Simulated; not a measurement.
# C_Si (site 1) in SiC (P6_3mc), charge −1, part 2 of 2

How does the lattice of SiC (P6_3mc) respond to C_Si (site 1) at charge −1, and which states lie at the filling edge? The model is a cell of 108 host atoms with 1 Si taken out and 1 C put in.

Plane-wave PAW DFT, r2SCAN; relaxation and single points of a defect supercell at fixed charge in a uniform background.

So far. Step 2 (Relaxation, r2SCAN): Among the atoms that came to bonding distance: C59–C101 1.69 Å (from 1.89); C71–C101 1.69 Å (from 1.89); C104–C101 1.69 Å (from 1.89).

## (3) Levels and charges at this geometry

Level of this step: plane-wave PAW DFT, r2SCAN; single point of a charged defect supercell on the structure relaxed with r2SCAN; PAW set soft_1.

The relaxed structure is kept and the sampling changed to a 2×2×2 shifted mesh. This run also reports how far each state near the gap is spread, and the spin density at the nuclei.

The sampling is now a 2×2×2 shifted mesh.

Input file qm1_M1.point/input.yaml:

```yaml
crystal:
  checkpoint: "../qm1_M1.relax.run"
  host: checkpoint
total_charge: -1
basis:
  ecutwfc: 500
  xc_grid: 2
hamiltonian:
  xc: r2scan
  pseudopotentials: { kind: paw, paw: { folder: soft_1 } }
kpoints:
  mp_grid: { grid: [2, 2, 2], shift: [0.5, 0.5, 0.5] }
magnetization:
  spin_polarized: true
  initial_magnetization: 1
  spin_locking: { lock_magnetization: hard }
scf:
  occupations: { method: fermi_dirac, width: 0.01 }
  max_iter: 60
output:
  forces: true
  eigenvalues: true
  charged_corrections:
    epsilon: [7.09, 7.09, 7.35]
    static_epsilon: [10.43, 10.43, 10.95]
    defect_position: [0.666667, 0.666667, 0.499722]
  eigenstates: { localisation: true }
  populations: true
  efg: {}
checkpoint:
  read: "../qm1_M1.relax.run"
  write: "../qm1_M1.point.run"
  compress: false
  write_wavefunctions: false
  write_every: 100000
```

The run is started by

```console
> dft run input.yaml --threads 4 --pin off --max-ram 15073MiB --backend cpu --events-out ev --progress --plain --runs-dir out
```

Numbers of over 12 decimals in the logs are rounded to 6 here.

The program printed:

```text
[...]
crystal.checkpoint: the structure is that of <dir>, a `relax` run, at its step 6: its result, under r2scan at a charge of -1 e; 108 atoms read, 0 with a starting moment; crystal.structure_sha256 for this input is
[...]
Crystal: 108 atoms, lattice volume = 1116.095 Å³
Basis set: ecut = 500 eV, 28399 PW (Γ), exchange–correlation on 144×144×240 points (8 copies of the dense FFT grid, shifted against one another)
Bands: 325, of which v1, the nominal top of the filled ones, is band 217 counted from 1 (216 counted from 0)
Symmetry: 1 space group operations
[...]
k-points: 4 of 8 (time reversal used)
[...]
Stability of the state it starts from, as read at its close in the collinear treatment: not read, because the mixer in use, unlike msr1, does not test its closes by its own steps (another_mixer); its run was given moments
Starting moments: Σ|m| = 1 μB on 108 of 108 sites; this step starts from the density that it was given
[...]
SCF iter   1: F=—  HF=-47728.442033 eV  |F-HF|=—  |Δ(HF+E_count)|=         —  Δρ=1.54e-3 (↑1.50e-3 ↓1.54e-3)  dr2=7.60e-2  dr2_τ=1.13e-3  dr2_m=2.13e-3  M=1.000 μB ∫|m|=1.073 μB  β_m=1.20  ethr=1.79e-5  ⟨swp⟩=8.2  Hψ=19316  notcnv=0
[...]
spin=Collinear: Kerker preconditioning applied to the charge; magnetization (m = ρ↑ − ρ↓) channel mixes plain (no charge-response kernel on spin).
SCF iter   2: F=—  HF=-47728.456962 eV  |F-HF|=—  |Δ(HF+E_count)|=   1.49e-2  Δρ=1.10e-3 (↑1.06e-3 ↓1.10e-3)  dr2=4.51e-2  dr2_τ=1.18e-4  dr2_m=1.43e-4  M=1.000 μB ∫|m|=1.091 μB  β_m=1.20  ethr=1.76e-5  ⟨swp⟩=4.9  Hψ=5203  notcnv=0  κ⁻¹=1.0e0(r=1)
[...]
SCF iter  12: F=-47728.458562 eV  HF=-47728.458562 eV  |F-HF|=2.40e-10  |Δ(HF+E_count)|=   3.78e-9  Δρ=2.98e-7 (↑2.98e-7 ↓2.98e-7)  dr2=2.25e-9  dr2_τ=1.59e-11  dr2_m=1.04e-10  M=1.000 μB ∫|m|=1.111 μB  ethr=4.12e-12  ⟨swp⟩=3.0  Hψ=5503  notcnv=0
SCF 1 converged in 12 iterations: F = -47728.458562 eV  dr2 = 2.25e-9
[...]
this state was not tested for a lower state beside it, because the mixer in use, unlike msr1, does not test its closes by its own steps (another_mixer; see scf.mixing.algorithm and scf.lower_state_search)
SCF converged after 12 iterations
Magnetization: 1.0000 μB (217.0000 up, 216.0000 down)
Absolute magnetization: 1.1154 μB (∫|ρ↑−ρ↓|, with the PAW one-centre terms)
[...]
Per-site moments (μB) at R_I (Å): [(0.00196033, 0.775816), (0.00194424, 0.775558), (0.00338467, 0.775979), [... 105 left out ...]
Free energy (F): -47728.458562 eV
[...]
Internal energy: -47728.455118 eV  (E = F + TS)
E sigma→0 (E₀):  -47728.456840 eV
Entropy (-TS):   -0.003444 eV (-0.032 meV/atom)
Fermi energy:    12.042945 (↑ 12.085422, ↓ 10.657812) eV
[...]
--- Forces (eV/Å), atoms counted from 1 ---
  atom   1  Si     0.12524425    -0.06428059     0.05429578
  atom   2  Si    -0.12828384     0.08482786     0.09910960
  [... 47 atoms left out ...]
  atom  50  Si    -0.14215838     0.05826253     0.10212096
  atom  51  Si     0.08892055    -0.06559510     0.08773253
  [... 7 atoms left out ...]
  atom  59  C     -0.12715591    -0.02147017    -0.03831900
  [... 3 atoms left out ...]
  atom  63  Si    -0.06043638     0.04399776    -0.07534016
  [... 7 atoms left out ...]
  atom  71  C     -0.01675446     0.01059993    -0.06048999
  [... 26 atoms left out ...]
  atom  98  Si    -0.11502704     0.10014736     0.11042758
  atom  99  Si     0.12296994    -0.03002014     0.08996597
  [... 1 atom left out ...]
  atom 101  C      0.05884561    -0.02993026     0.06456963
  [... 2 atoms left out ...]
  atom 104  C      0.10884084    -0.05542683    -0.04943610
  [... 2 atoms left out ...]
  atom 107  C     -0.03310467     0.13529337    -0.04754396
  [... 1 atom left out ...]
  max |Σ_I F_I| component: 4.76e-2 eV/Å
--- PAW observables at the nuclei: V_zz in 10²¹ V/m², potentials from the cell's mean, atoms counted from 1 ---
  [... 98 lines on atoms farther from the defect left out ...]
  atom  50  Si V_zz =    +0.752344   η = 0.5915   by run symmetry: allowed
            electrostatic potential = -1361.387953 V   contact ρ = 12851.096354 e/Å³   contact ρ_s (e/Å³): all electrons +0.081888, valence +0.080797
  atom  51  Si V_zz =    +0.671541   η = 0.5158   by run symmetry: allowed
[...]
atom  59  C  V_zz =    +2.254401   η = 0.0494   by run symmetry: allowed
[...]
atom  63  Si V_zz =    +0.405789   η = 0.9614   by run symmetry: allowed
[...]
atom  71  C  V_zz =    +2.257088   η = 0.0164   by run symmetry: allowed
[...]
atom  98  Si V_zz =    +0.768976   η = 0.5770   by run symmetry: allowed
[...]
atom  99  Si V_zz =    +0.698416   η = 0.5784   by run symmetry: allowed
[...]
atom 101  C  V_zz =    -0.112773   η = 0.6938   by run symmetry: allowed
[...]
atom 104  C  V_zz =    +2.410293   η = 0.0170   by run symmetry: allowed
[...]
atom 107  C  V_zz =    +2.259118   η = 0.0452   by run symmetry: allowed
[...]
F Makov-Payne    = n/a  (the rows are of the electrons' constant alone; dft place-levels tells what screens the charge)
[...]
--- Band table (eV; the first three rows and the last of 8) ---
[...]
[... further k-points left out ...]
--- Löwdin populations: 108 sites ---
  site symbol       q [e]    m [muB]
     0     Si      2.9435     0.0083
     1     Si      2.9389     0.0082
  [... 47 atoms left out ...]
    49     Si      2.9634     0.0081
    50     Si      2.9824     0.0153
  [... 7 atoms left out ...]
    58      C      4.7042     0.0062
  [... 3 atoms left out ...]
    62     Si      2.9821     0.0174
  [... 7 atoms left out ...]
    70      C      4.7026     0.0053
  [... 26 atoms left out ...]
    97     Si      2.9633     0.0081
    98     Si      2.9825     0.0153
  [... 1 atom left out ...]
   100      C      3.9009     0.0062
  [... 2 atoms left out ...]
   103      C      4.7174     0.0019
  [... 2 atoms left out ...]
   106      C      4.7044     0.0062
  [... 1 atom left out ...]
  spilling = 0.010335 (of n_electrons = 433.000000)
```

Elapsed: 8.7 min, on 4 threads of Arm Neoverse V2, shared host; peak memory 9.1 GiB; 32 min of CPU time.

Reading the cycles: dr2 is the Hartree energy of the density residual (eV), the measure of convergence; HF is the Harris–Foulkes estimate of the energy, which meets the free energy F at convergence.

Under r2SCAN at a 2×2×2 shifted mesh the largest force component on this structure is 0.20 eV/Å, so it isn't at rest in these settings.

States next to the filling edge at the first k-point, on the run's own zero (eigenstates.tsv). The participation number counts the atoms that a state is spread over, of 108; bands count from 0.

```
spin  band  energy (eV)  occupation  participation  largest share on  share
down   210        8.596        1.00           75.8               C71   0.03
down   211        8.741        1.00           71.9                C7   0.03
down   212        8.845        1.00           75.9               C31   0.02
down   213        8.864        1.00           70.9              C105   0.03
down   214        8.961        1.00           78.6              C107   0.03
down   215        9.086        1.00           81.8              C107   0.02
down   216       12.154        0.00           99.3              Si28   0.02
down   217       12.211        0.00          100.7              Si87   0.01
down   218       12.438        0.00           96.6              Si40   0.02
down   219       12.492        0.00           92.3              Si75   0.02
down   220       12.766        0.00          104.8              Si64   0.01
  up   210        8.588        1.00           75.8               C68   0.03
  up   211        8.732        1.00           71.8                C7   0.03
  up   212        8.837        1.00           76.0               C31   0.02
  up   213        8.855        1.00           71.0              C105   0.03
  up   214        8.950        1.00           78.5              C107   0.03
  up   215        9.081        1.00           81.9              C107   0.02
  up   216       12.105        0.12           98.8              Si28   0.02
  up   217       12.166        0.00          100.5              Si87   0.01
  up   218       12.389        0.00           96.7              Si40   0.02
  up   219       12.444        0.00           92.1              Si75   0.02
  up   220       12.721        0.00          104.8              Si64   0.01
```

Löwdin populations of the atoms near the centre, and their excess over far atoms of the same element, which can also hold differences between inequivalent host sites (the log counts sites from 0):

```
atom  distance from the centre (Å)  electrons  excess
C101                          0.01      3.901  -1.080
 C59                          1.69      4.704  -0.277
C107                          1.69      4.704  -0.276
C104                          1.69      4.717  -0.263
 C71                          1.70      4.703  -0.278
Si98                          3.03      2.963   0.010
Si50                          3.03      2.963   0.010
Si51                          3.03      2.982   0.029
```

The atoms' spheres hold 0.18 of the 1 μB, none over 0.01 μB.

Contact couplings A = (2/3) μ0 ge μB gN μN ρs / (2S h), for each element's most abundant magnetic isotope:

```
atom  isotope  distance from the centre (Å)  contact spin density (e/Å³)  A (MHz)
C107      13C                          1.69                        0.114     19.0
 C59      13C                          1.69                        0.114     18.9
 C71      13C                          1.70                       0.0997     16.6
 C11      13C                          4.74                       0.0964     16.1
 C70      13C                          4.71                       0.0856     14.3
 C93      13C                          3.62                       0.0850     14.2
 C72      13C                          7.77                       0.0849     14.1
 C95      13C                          3.62                       0.0823     13.7
 C94      13C                          5.66                       0.0802     13.4
 C21      13C                          5.65                       0.0795     13.2
```

From the caveats of place-levels on the r2SCAN run of this state at a 2×2×2 shifted mesh, each cut to its opening words:

- charge −1 (1 μB): it parts from the run at its places by a charge that spreads by about 6.9 Å along one vector (2.6 Å or more is wide), by its potential at epsilon [7.09, 7.09, [...]
- charge −1 (1 μB): a band-filling correction moves a carrier to the host's band edge, which changes its energy by -0.411 eV
- charge −1 (1 μB): its alignment with the host at atomic sites is doubtful: the mean over the far sites moves by -0.1015 eV from their farther parts to their nearer, more than [...]
- charge −1 (1 μB): the host's ions (past the first shell or, of a walk that freed a part, those that it held) aren't shown at rest: they stand up to 0.057 Å off their sites, 1.83 [...]
- charge −1 (1 μB): its sublattices stand up to 0.0145 Å off the host's, which by the two runs' forces adds about +0.02 eV to its energy against the host's, and moves the band [...]
- charge −1 (1 μB): its moments are held at its close (magnetization.spin_locking), by a field of 0.042 eV a Bohr magneton, and its energy and levels are of the state that this [...]
- charge −1 (1 μB): flagged: stability check not made

## (4) Summary of results

| Property | Result |
| --- | --- |
| charge | −1 |
| total moment | 1.00 μB, locked in the input |
| energy gained in the first finished relaxation of this state as set up | 4.43 eV, from the randomly displaced start |
| largest displacement from the ideal sites | 0.20 Å |
| neighbours of C101 | C 1.69, C 1.69, C 1.69, C 1.69, Si 3.03, Si 3.03, Si 3.03, Si 3.03, Si 3.03, Si 3.04, Si 3.04, Si 3.04, Si 3.04, Si 3.04 Å |
| move of C101 off its site | 0.01 Å |
| states at the filling edge | filled in part |

What this shows: At charge −1 the cell relaxes by 4.43 eV from its start (a figure that depends in part on that start) in its first finished relaxation; after the last one (r2SCAN) atoms stand up to 0.20 Å from the ideal sites. place-levels (r2SCAN) holds charge −1 at 1 μB, and puts (0/−1) at 2.40 eV (with band filling) and (−1/−2) at 2.45 eV (with band filling) above the valence top, with a gap of 2.37 eV. The energy fell by 4.430 eV from the randomly displaced start; against the sites as typed, C104 ends farthest off, by 0.20 Å, once the mean shift is taken out. Against a neutral run at the same places, place-levels reads the difference in charge as wide (6.93 Å where it is widest against the cell, wide from 2.62 Å); the carrier so read can be that of either run. Under r2SCAN at a 2×2×2 shifted mesh, some levels at the filling edge are filled in part, under a smearing of 0.01 eV. Under r2SCAN at a 2×2×2 shifted mesh, the place-levels run that reads this state adds a band-filling term of -0.41 eV, which it does where it finds carriers beyond a band edge of the host. Under r2SCAN the spin or a carrier reads as spread out; as far as it is, those hyperfine couplings shrink as the cell grows and aren't those of a centre alone. Limits: r2SCAN makes the gap too small and tends to spread out bound carriers; force components of up to 0.20 eV/Å remain in a run at the final settings.

[Logs are printed without paths, hosts, clocks, repeated set-up lines and the standing remarks that a program may print on its own settings, such as how far it seeks lower states.]

[Hosts, paths, dates, database ids (printed as entryN), source tags and the programs' standing remarks are cut or masked in the printed files.]

[A defect's name tells the site on which it was built; relaxed atoms can leave that site.]

[For some hosts the program warned that the k-mesh of the response run may be too coarse for force constants and the static dielectric constant; such warnings are not shown here.]
